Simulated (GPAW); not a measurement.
**AgBr: optical spectrum from first principles**

Wanted: where AgBr starts to absorb, how strongly, and its refractive index. The cell comes from an older database entry, whose edges can differ from later determinations, mostly by under a per cent.

Method: DFT, LDA, plane-wave PAW (GPAW data sets), scalar-relativistic, RPA, optical limit, in GPAW 26.7.0.

This is a report of a sequence of runs, with most program output left out.

The database entry behind the starting cell differs from later determinations by our own check (about 0.6 % short of the room-temperature cell), so it need not match the best structure at ambient conditions.

## 1. The structure

It takes space group Fm-3m (No. 225, cubic). The conventional cell has a = 5.740 Å, b = 5.740 Å, c = 5.740 Å, α = 90.00°, β = 90.00°, γ = 90.00°. Nearest to Ag lie 6 Br at 2.87 Å. Nearest to Br lie 6 Ag at 2.87 Å. Farther neighbours and most contacts between anions are not listed.

## 2. Ground state

The self-consistent density comes first; it also tells whether there is a gap, which decides the occupations and the need for a Drude term.

This step: DFT, LDA, plane-wave PAW (GPAW data sets), scalar-relativistic, ground state (GPAW 26.7.0).

The input, gs.py:

```python
from ase import Atoms
from ase.dft.bandgap import bandgap
from gpaw import GPAW, PW, FermiDirac

atoms = Atoms(['Ag', 'Br'],
              cell=[[0.000000000000, 2.870150000000, 2.870150000000],
                    [2.870150000000, 0.000000000000, 2.870150000000],
                    [2.870150000000, 2.870150000000, 0.000000000000]],
              scaled_positions=[[0.000000000000, 0.000000000000, 0.000000000000],
                                [0.500000000000, 0.500000000000, 0.500000000000]],
              pbc=[True, True, True])
atoms.calc = GPAW(mode=PW(450), xc='LDA', kpts={'size': (7, 7, 7), 'gamma': True},
                  occupations=FermiDirac(0.05), maxiter=150, txt='gs.txt')
print('energy (eV)', atoms.get_potential_energy())
print('Fermi level (eV)', atoms.calc.get_fermi_level())
print('valence electrons', atoms.calc.get_number_of_electrons())
print('gap (eV)', bandgap(atoms.calc, output=None)[0])
print('direct gap (eV)', bandgap(atoms.calc, direct=True, output=None)[0])
atoms.calc.write('gs.gpw')
```

Command:

```bash
$ OMP_NUM_THREADS=1 python gs.py
```

It took 5.2 s on 1 thread of Arm Neoverse V1, shared host; peak memory 0.13 GiB.

Numbers from this step:

- energy: -6.457 eV
- Fermi energy: 4.084 eV
- gap on the k-mesh: 0.4400 eV
- direct gap on the mesh: 2.321 eV
- electrons: 24

There is a gap, 0.44 eV on this mesh (points off the mesh can give less), so no carriers' term is needed.

## 3. Bands for the response

The response needs many more empty bands than the density does.

This step: DFT, LDA, plane-wave PAW (GPAW data sets), scalar-relativistic, bands at fixed density (GPAW 26.7.0).

The input, nscf.py:

```python
from ase.dft.bandgap import bandgap
from gpaw import GPAW, FermiDirac

calc = GPAW('gs.gpw').fixed_density(kpts={'size': (12, 12, 12), 'gamma': True}, nbands=43, convergence={'bands': 37},
                                    occupations=FermiDirac(0.001), txt='nscf.txt')
print('gap (eV)', bandgap(calc, output=None)[0])
print('direct gap (eV)', bandgap(calc, direct=True, output=None)[0])
print('top band over the Fermi level (eV)', min(calc.get_eigenvalues(kpt=k)[36] for k in range(len(calc.get_ibz_k_points()))) - calc.get_fermi_level())
calc.write('full.gpw', mode='all')
```

Command:

```bash
$ OMP_NUM_THREADS=1 python nscf.py
```

Wall time 60 s (1 thread); peak memory 0.2 GiB.

This step gave:

| Quantity | Value |
| --- | --- |
| gap on the k-mesh | 0.3648 eV |

## 4. Dielectric function, RPA

Local fields let the induced charge screen the field inside the cell, which as a rule lowers ε, most along directions where the density is uneven.

This step: DFT, LDA, plane-wave PAW (GPAW data sets), scalar-relativistic, RPA, optical limit (GPAW 26.7.0).

The input, df.py:

```python
from gpaw.response.df import DielectricFunction

df = DielectricFunction('full.gpw', frequencies={'type': 'nonlinear', 'domega0': 0.03, 'omega2': 8},
                        ecut=50,
                        eta=0.2,
                        nbands=37,
                        txt='df.txt')
for direction in ['x']:
    df.get_dielectric_function(xc='RPA', direction=direction, filename=f'df_{direction}.csv')
```

Command:

```bash
$ OMP_NUM_THREADS=1 python df.py
```

Wall time 9.3 s (1 thread); peak memory 0.24 GiB.

This step gave:

- electronic dielectric constant ε∞, mean over x, y and z (by symmetry where fewer were run): 6.276
- main peak of Im epsilon, first axis: 4.304 eV

Values under the direct gap are tails of Lorentzian lines. The Im ε, E ∥ x by photon energy; read off at these points:

```
photon energy (eV)  Im ε, E ∥ x
               0.0            0
               1.0        0.118
               2.0        0.501
               3.0         3.37
               4.0         9.28
               4.3         10.4
               5.0         5.90
               6.0         4.47
               7.0         3.51
               8.0         3.97
               9.0         2.89
              10.0         2.81
              11.0         2.17
              12.0         1.88
              13.0         1.17
              14.0        0.870
              15.0        0.835
              16.0        0.832
              17.0        0.656
              18.0        0.667
              19.0        0.670
              20.0        0.745
              21.0        0.657
              22.0        0.456
              23.0        0.421
              24.0        0.423
              25.0        0.444
              26.0        0.342
              27.0        0.421
              28.0        0.409
              29.0        0.397
```

Re ε, E ∥ x against photon energy:

```csv
photon energy (eV),"Re ε, E ∥ x"
0,6.28
1,6.54
2,7.73
3,9.08
4,7.38
5,0.0925
6,0.499
7,0.994
8,0.558
9,0.507
10,0.198
11,-0.112
12,-0.258
13,-0.328
14,0.0279
15,0.242
16,0.242
17,0.418
18,0.407
19,0.581
20,0.493
21,0.399
22,0.407
23,0.560
24,0.588
25,0.579
26,0.630
27,0.679
28,0.641
29,0.611
```

The loss function −Im 1/ε at q → 0, E ∥ x has structure finer than the step of the table below, so its rows give means over 1 eV, whole bins alone (the curve runs from 0 to 29.9 eV). Peaks (eV: height): 14.2: 1.17, 16.3: 1.25, 18.0: 1.10, 21.9: 1.26.

Values under the direct gap are tails of Lorentzian lines. Loss function −Im 1/ε at q → 0, E ∥ x against energy loss; means over each step:

```
energy loss (eV)  loss function −Im 1/ε at q → 0, E ∥ x
               1                                0.00282
               2                                 0.0102
               3                                 0.0346
               4                                 0.0676
               5                                  0.162
               6                                  0.245
               7                                  0.252
               8                                  0.263
               9                                  0.345
              10                                  0.361
              11                                  0.451
              12                                  0.531
              13                                  0.789
              14                                   1.11
              15                                   1.11
              16                                   1.12
              17                                   1.07
              18                                   1.01
              19                                  0.834
              20                                  0.908
              21                                   1.09
              22                                   1.15
              23                                  0.878
              24                                  0.815
              25                                  0.833
              26                                  0.702
              27                                  0.668
              28                                  0.710
              29                                  0.749
```

Values under the direct gap are tails of Lorentzian lines. The Im ε, E ∥ x by photon energy; read off at these points:

| photon energy (eV) | without local fields | with local fields |
| --- | --- | --- |
| 0.0 | 0 | 0 |
| 1.0 | 0.122 | 0.118 |
| 2.0 | 0.509 | 0.501 |
| 3.0 | 3.35 | 3.37 |
| 4.0 | 9.75 | 9.28 |
| 4.3 | 11.0 | 10.4 |
| 5.0 | 6.13 | 5.90 |
| 6.0 | 4.99 | 4.47 |
| 7.0 | 4.12 | 3.51 |
| 8.0 | 4.85 | 3.97 |
| 9.0 | 3.88 | 2.89 |
| 10.0 | 3.59 | 2.81 |
| 11.0 | 2.75 | 2.17 |
| 12.0 | 1.99 | 1.88 |
| 13.0 | 1.08 | 1.17 |
| 14.0 | 0.940 | 0.870 |
| 15.0 | 0.966 | 0.835 |
| 16.0 | 0.956 | 0.832 |
| 17.0 | 0.856 | 0.656 |
| 18.0 | 0.864 | 0.667 |
| 19.0 | 0.807 | 0.670 |
| 20.0 | 0.626 | 0.745 |
| 21.0 | 0.520 | 0.657 |
| 22.0 | 0.402 | 0.456 |
| 23.0 | 0.387 | 0.421 |
| 24.0 | 0.372 | 0.423 |
| 25.0 | 0.388 | 0.444 |
| 26.0 | 0.302 | 0.342 |
| 27.0 | 0.340 | 0.421 |
| 28.0 | 0.284 | 0.409 |
| 29.0 | 0.276 | 0.397 |

Refractive index n and extinction k against photon energy:

```
photon energy (eV)      n       k
                 0   2.51       0
                 1   2.56  0.0230
                 2   2.78  0.0901
                 3   3.06   0.549
                 4   3.10    1.50
                 5   1.73    1.70
                 6   1.58    1.41
                 7   1.52    1.15
                 8   1.51    1.31
                 9   1.31    1.10
                10   1.23    1.14
                11   1.02    1.07
                12  0.904    1.04
                13  0.668   0.880
                14  0.670   0.649
                15  0.745   0.560
                16  0.744   0.559
                17  0.773   0.424
                18  0.771   0.433
                19  0.857   0.391
                20  0.833   0.447
                21  0.764   0.430
                22  0.714   0.319
                23  0.794   0.265
                24  0.810   0.261
                25  0.809   0.274
                26  0.821   0.209
                27  0.859   0.245
                28  0.837   0.244
                29  0.818   0.243
```

At chosen wavelengths:

```
wavelength (nm)     n      k  R (%)     1/α
           1550  2.54  0.017   18.9  7.1 µm
           1064  2.58  0.028   19.5  3.0 µm
            633  2.76  0.083   22.0  605 nm
            532  2.92  0.203   24.2  209 nm
            450  2.99  0.391   25.6   92 nm
            365  3.19  0.774   29.8   38 nm
            308  3.08  1.529   35.1   16 nm
```

Below the direct gap, k and the depth come from the tails of the Lorentzian lines, not from transitions.

Rows near the edge hang on the gap, which this functional as a rule makes too small, and phonon-assisted absorption is left out.

## 5. Summary of results

| Item | Value |
| --- | --- |
| electronic dielectric constant ε∞, mean over x, y and z (by symmetry where fewer were run) (RPA) | 6.28 |
| main peak of Im epsilon, first axis | 4.30 eV |

**Reading.** At this level (LDA, RPA) AgBr has ε∞ = 6.28 and n = 2.54 at 1550 nm, and Im ε peaks at 4.3 eV. On the mesh the gap is 0.36 eV and the least direct gap 2.32 eV, so on this mesh the band edges lie at different points. Local fields change the static value along x from 6.70 to 6.28 (-6 %). Distinct maxima of Im ε, read by a parabola through the highest points, lie at 4.30 eV (10), 6.81 eV (3.8) and 7.97 eV (4.0). Excitons and phonon-assisted transitions are missing; LDA gaps are as a rule too small, which pulls the onset down and ε∞ up. The sum runs over mesh points, so small or evenly spaced maxima can still be ripples of the mesh. In this version of GPAW the matrix elements of the optical limit are incomplete, which can lower ε − 1 by up to a tenth where first-row anions or d states rule, and shift it by more in d metals.

[Machine, clock and banner lines and Python warnings are left out of the logs.]

[Logs are printed without paths, hosts, clocks, repeated set-up lines and the standing remarks that a program may print on its own settings, such as how far it seeks lower states.]

[Hosts, paths, dates, database ids (printed as entryN), source tags and the programs' standing remarks are cut or masked in the printed files.]
